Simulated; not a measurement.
## V_K (+1) in a 84-atom cell of K2PdBr4 (P4/mmm)

Aim: the structure, spin and electronic states of V_K in K2PdBr4 (P4/mmm) with charge +1. The model is a cell of 84 host atoms with 1 K taken out.

Method: plane-wave PAW DFT, PBEsol and HSE06; relaxation and single points of a defect supercell at fixed charge in a uniform background.

This is a report of a sequence of runs, with most program output left out.

In doubt: the hybrid run may have settled on a false gap or state (step 4), so the values of those runs are not to be relied on; a hybrid run on one k-point (steps 4, 5), which bears on gaps, levels and energies.

## 1. The starting structure

The cell holds 83 atoms: 23 K, 12 Pd and 48 Br. Its edges and angles: a = 15.028 Å, b = 15.028 Å, c = 13.145 Å, α = 90.0°, β = 90.0°, γ = 90.0°. It derives from K2PdBr4 (space group P4/mmm). Nearest the centre at fractional (0.500, 0.750, 0.500): Br34 at 3.45 Å, Br41 at 3.45 Å, Br32 at 3.45 Å, Br74 at 3.45 Å, Br76 at 3.45 Å, Br81 at 3.45 Å, Br39 at 3.45 Å, Br83 at 3.45 Å. The cell carries charge +1.

Screening for the image-charge correction: ε∞ = (3.28, 3.28, 2.53), ε0 = (6.96, 6.96, 5.45), computed on the host (DFPT, PBEsol).

The cell's shortest repeat is 13.1 Å.

## 2. Relaxation, PBEsol

Random displacements of about 0.03 Å break the site symmetry at the start, so that the relaxation can reach a distorted minimum if there is one. Forces are taken at the zone centre alone. The cell holds 1 electron fewer than the neutral one, with a uniform background that keeps it neutral on the whole.

A first try with fixed occupations did not converge (60 cycles in all, 2.9 s). This run has a Fermi–Dirac width of 0.01 eV.

Input file qp1.relax_smeared/input.yaml:

```yaml
crystal:
  lattice:
    - [7.51419106, 0.0, 0.0]
    - [0.0, 7.51419106, 0.0]
    - [0.0, 0.0, 4.38176259]
  atoms:
    - { symbol: K, position: [0.0, 0.5, 0.5] }
    - { symbol: K, position: [0.5, 0.0, 0.5] }
    - { symbol: Pd, position: [0.0, 0.0, 0.0] }
    - { symbol: Br, position: [0.769588, 0.769588, 0.0] }
    - { symbol: Br, position: [0.230412, 0.230412, 0.0] }
    - { symbol: Br, position: [0.769588, 0.230412, 0.0] }
    - { symbol: Br, position: [0.230412, 0.769588, 0.0] }
  supercell: [2, 2, 3]
  defects: [{ vacancy: 70 }]
total_charge: 1
basis:
  ecutwfc: 420
  xc_grid: 2
hamiltonian:
  xc: pbesol
kpoints:
  mp_grid: { grid: [1, 1, 1] }
scf:
  occupations: { method: fermi_dirac, width: 0.01 }
  max_iter: 60
output:
  forces: true
  charged_corrections:
    epsilon: [3.28, 3.28, 2.53]
    static_epsilon: [6.96, 6.96, 5.45]
    defect_position: [0.5, 0.75, 0.5]
relax:
  f_tol: 0.02
  max_steps: 60
  random_displacement: { amplitude: 0.03, seed: 400 }
checkpoint:
  write: "../qp1.relax_smeared.run"
  compress: false
  write_wavefunctions: true
  write_every: 100000
```

Command:

```sh
$ dft run input.yaml --threads 32 --pin off --max-ram 131891MiB --backend cuda --events-out ev --progress --plain --runs-dir out
```

Run time: 6.8 s. Hardware: 1 × NVIDIA GB200 with 32 threads of Arm Neoverse V2, shared host; peak memory 2.1 GiB; 20 s of CPU time.

The steps of the relaxation:

```csv
step,energy less that of the first step (eV),largest force component (eV/Å)
1,0.0000,0.6344
2,-0.2851,0.1347
3,-0.3412,0.0363
4,-0.3498,0.0082
```

The atoms that moved most (Å, from the sites as typed, ahead of the random displacement, the mean shift of all atoms taken out):

```csv
atom,dx,dy,dz,length
Br41,0.012,-0.114,0.149,0.188
Br74,-0.009,-0.112,-0.149,0.187
Br76,-0.011,0.111,-0.150,0.187
Br32,0.012,0.111,-0.150,0.187
Br81,-0.012,-0.113,0.147,0.186
Br39,0.013,0.111,0.147,0.184
Br34,0.014,-0.112,-0.145,0.184
Br83,-0.010,0.111,0.146,0.183
```

The largest force component ends at 0.0082 eV/Å, within the tolerance of 0.02 eV/Å. The energy fell by 0.35 eV, counted from the randomly displaced start.

The atoms nearest to the centre after the run:

```csv
atom,distance (Å)
Br34,3.601
Br39,3.602
Br41,3.602
Br81,3.603
Br83,3.605
Br32,3.608
Br74,3.609
Br76,3.610
```

## 3. Single point

The energy is taken again at one point at (¼, ¼, ¼), on the same structure. This run also reports how far each state near the gap is spread.

The sampling is now one point at (¼, ¼, ¼).

Input file qp1.semi/input.yaml:

```yaml
crystal:
  checkpoint: "../qp1.relax_smeared.run"
  host: checkpoint
total_charge: 1
basis:
  ecutwfc: 420
  xc_grid: 2
hamiltonian:
  xc: pbesol
kpoints:
  mp_grid: { grid: [1, 1, 1], shift: [0.25, 0.25, 0.25] }
scf:
  occupations: { method: fermi_dirac, width: 0.01 }
  max_iter: 60
output:
  forces: true
  charged_corrections:
    epsilon: [3.28, 3.28, 2.53]
    static_epsilon: [6.96, 6.96, 5.45]
    defect_position: [0.5, 0.75, 0.5]
  eigenvalues: true
  eigenstates: { localisation: true }
checkpoint:
  read: "../qp1.relax_smeared.run"
  write: "../qp1.semi.run"
  compress: false
  write_wavefunctions: false
  write_every: 100000
```

It took 3.5 s on 1 × NVIDIA GB200 with 32 threads; peak memory 2.2 GiB.

Under PBEsol at one point at (¼, ¼, ¼) the largest force component on this structure is 0.01 eV/Å.

From eigenstates.tsv, first k-point; energies on the run's zero. The participation number counts the atoms that a state is spread over, of 83; bands count from 0.

```csv
spin,band,energy (eV),occupation,participation,largest share on,share
both,374,1.960,1.99,35.2,Pd38,0.06
both,375,1.967,1.98,30.3,Pd79,0.07
both,376,1.982,1.89,37.3,Pd72,0.05
both,377,1.983,1.89,30.9,Pd38,0.06
both,378,2.007,1.21,35.2,Pd52,0.06
both,379,2.010,1.06,35.5,Pd59,0.06
both,380,3.492,0.00,29.1,Pd45,0.08
both,381,3.563,0.00,40.6,Pd10,0.05
both,382,3.619,0.00,38.4,Pd17,0.05
both,383,3.826,0.00,27.4,Pd45,0.08
both,384,3.830,0.00,20.4,Pd3,0.10
```

## 4. Geometry, HSE06

A change of functional changes the forces, most of all where a carrier localises, so the structure is relaxed again under HSE06.

The sampling is now the zone centre alone.

Input file qp1.hrelax/input.yaml:

```yaml
crystal:
  checkpoint: "../qp1.relax_smeared.run"
  host: checkpoint
total_charge: 1
basis:
  ecutwfc: 420
  xc_grid: 2
hamiltonian:
  xc: hse06
kpoints:
  mp_grid: { grid: [1, 1, 1] }
scf:
  occupations: { method: fermi_dirac, width: 0.01 }
  max_iter: 60
output:
  forces: true
  charged_corrections:
    epsilon: [3.28, 3.28, 2.53]
    static_epsilon: [6.96, 6.96, 5.45]
    defect_position: [0.5, 0.75, 0.5]
relax:
  f_tol: 0.03
  max_steps: 40
  escape_saddle: false
checkpoint:
  read: "../qp1.relax_smeared.run"
  write: "../qp1.hrelax.run"
  compress: false
  write_wavefunctions: true
  write_every: 100000
```

Run time: 70 s. Hardware: 1 × NVIDIA GB200 with 32 threads; peak memory 3.3 GiB; 2.3 min of CPU time.

The steps of the relaxation:

```csv
step,energy less that of the first step (eV),largest force component (eV/Å)
1,0.0000,0.1074
2,-0.0467,0.0413
3,-0.0579,0.0119
```

The atoms that moved most (Å):

```csv
atom,dx,dy,dz,length
Br41,0.000,0.053,-0.057,0.078
Br74,-0.003,0.052,0.058,0.078
Br76,-0.001,-0.051,0.058,0.077
Br81,-0.001,0.053,-0.056,0.077
Br32,0.001,-0.051,0.058,0.077
Br39,0.000,-0.051,-0.056,0.076
Br83,-0.002,-0.051,-0.055,0.075
Br34,-0.001,0.052,0.054,0.075
```

The largest force component ends at 0.0119 eV/Å, within the tolerance of 0.03 eV/Å. The energy fell by 0.06 eV.

Neighbours of the ideal centre at the end:

```csv
atom,distance (Å)
Br41,3.534
Br81,3.535
Br34,3.536
Br39,3.536
Br83,3.538
Br74,3.539
Br32,3.540
Br76,3.542
```

## 5. Levels and charges at this geometry

This run also reports how far each state near the gap is spread.

Input file qp1.hyb/input.yaml:

```yaml
crystal:
  checkpoint: "../qp1.hrelax.run"
  host: checkpoint
total_charge: 1
basis:
  ecutwfc: 420
  xc_grid: 2
hamiltonian:
  xc: hse06
kpoints:
  mp_grid: { grid: [1, 1, 1] }
scf:
  occupations: { method: fermi_dirac, width: 0.01 }
  max_iter: 60
output:
  forces: true
  charged_corrections:
    epsilon: [3.28, 3.28, 2.53]
    static_epsilon: [6.96, 6.96, 5.45]
    defect_position: [0.5, 0.75, 0.5]
  eigenvalues: true
  eigenstates: { localisation: true }
checkpoint:
  read: "../qp1.hrelax.run"
  write: "../qp1.hyb.run"
  compress: false
  write_wavefunctions: false
  write_every: 100000
```

Run time: 13 s. Hardware: 1 × NVIDIA GB200 with 32 threads; peak memory 3.1 GiB; 49 s of CPU time.

Under HSE06 at the zone centre alone, the highest filled state is spread over 34 of 83 atoms, and the lowest empty one, 0.06 eV above it, is spread over 36 of 83 atoms.

## 6. Results

| Property | Result |
| --- | --- |
| charge | +1 |
| total moment | none, the run has no spin polarisation |
| energy over the lowest state of this charge, uncorrected | 0.21 eV |
| energy gained in the first finished relaxation of this state as set up | 0.35 eV, from the randomly displaced start |
| largest displacement from the ideal sites (HSE06) | 0.11 Å, counted against the far atoms |
| atoms nearest to the centre (HSE06) | Br 3.53, Br 3.54, Br 3.54, Br 3.54, Br 3.54, Br 3.54, Br 3.54, Br 3.54 Å |
| states at the filling edge (PBEsol, one point at (¼, ¼, ¼)) | filled in part |
| highest filled state at the first k-point (HSE06, zone centre alone) | spread over 34 of 83 atoms |
| lowest empty state at the first k-point (HSE06, zone centre alone) | 0.06 eV above it, spread over 36 of 83 atoms |

In words: At charge +1 the cell relaxes by 0.35 eV from its start (a figure that depends in part on that start) in its first finished relaxation; after the last one (HSE06) atoms stand up to 0.11 Å from the ideal sites; at the first k-point (HSE06, zone centre alone) the highest filled state is spread over 34 of 83 atoms and the lowest empty one lies 0.06 eV above it. Another run of this charge, with another spin or start, lies 0.21 eV lower under HSE06 at the zone centre alone, so this is not the ground state. The energy fell by 0.350 eV from the randomly displaced start; against the sites as typed, Br41 ends farthest off, by 0.19 Å, once the mean shift is taken out. Under PBEsol at one point at (¼, ¼, ¼), some levels at the filling edge are filled in part, under a smearing of 0.01 eV. Under HSE06, first to last step the energy falls by 0.058 eV; the largest move, 0.08 Å, is that of Br41 and 4 other atoms alike. Fixed occupations did not converge here, and a width of 0.01 eV did. What this leaves open (HSE06 results): sampling at the zone centre alone can move energies of charged and open-shell states by tenths of an eV or more in cells of this size; spin–orbit coupling, which can matter with heavy atoms, is left out.

[Logs are printed without paths, hosts, clocks, repeated set-up lines and the standing remarks that a program may print on its own settings, such as how far it seeks lower states.]

[Hosts, paths, dates, database ids (printed as entryN), source tags and the programs' standing remarks are cut or masked in the printed files.]

[A defect's name tells the site on which it was built; relaxed atoms can leave that site.]

[For some hosts the program warned that the k-mesh of the response run may be too coarse for force constants and the static dielectric constant; such warnings are not shown here.]
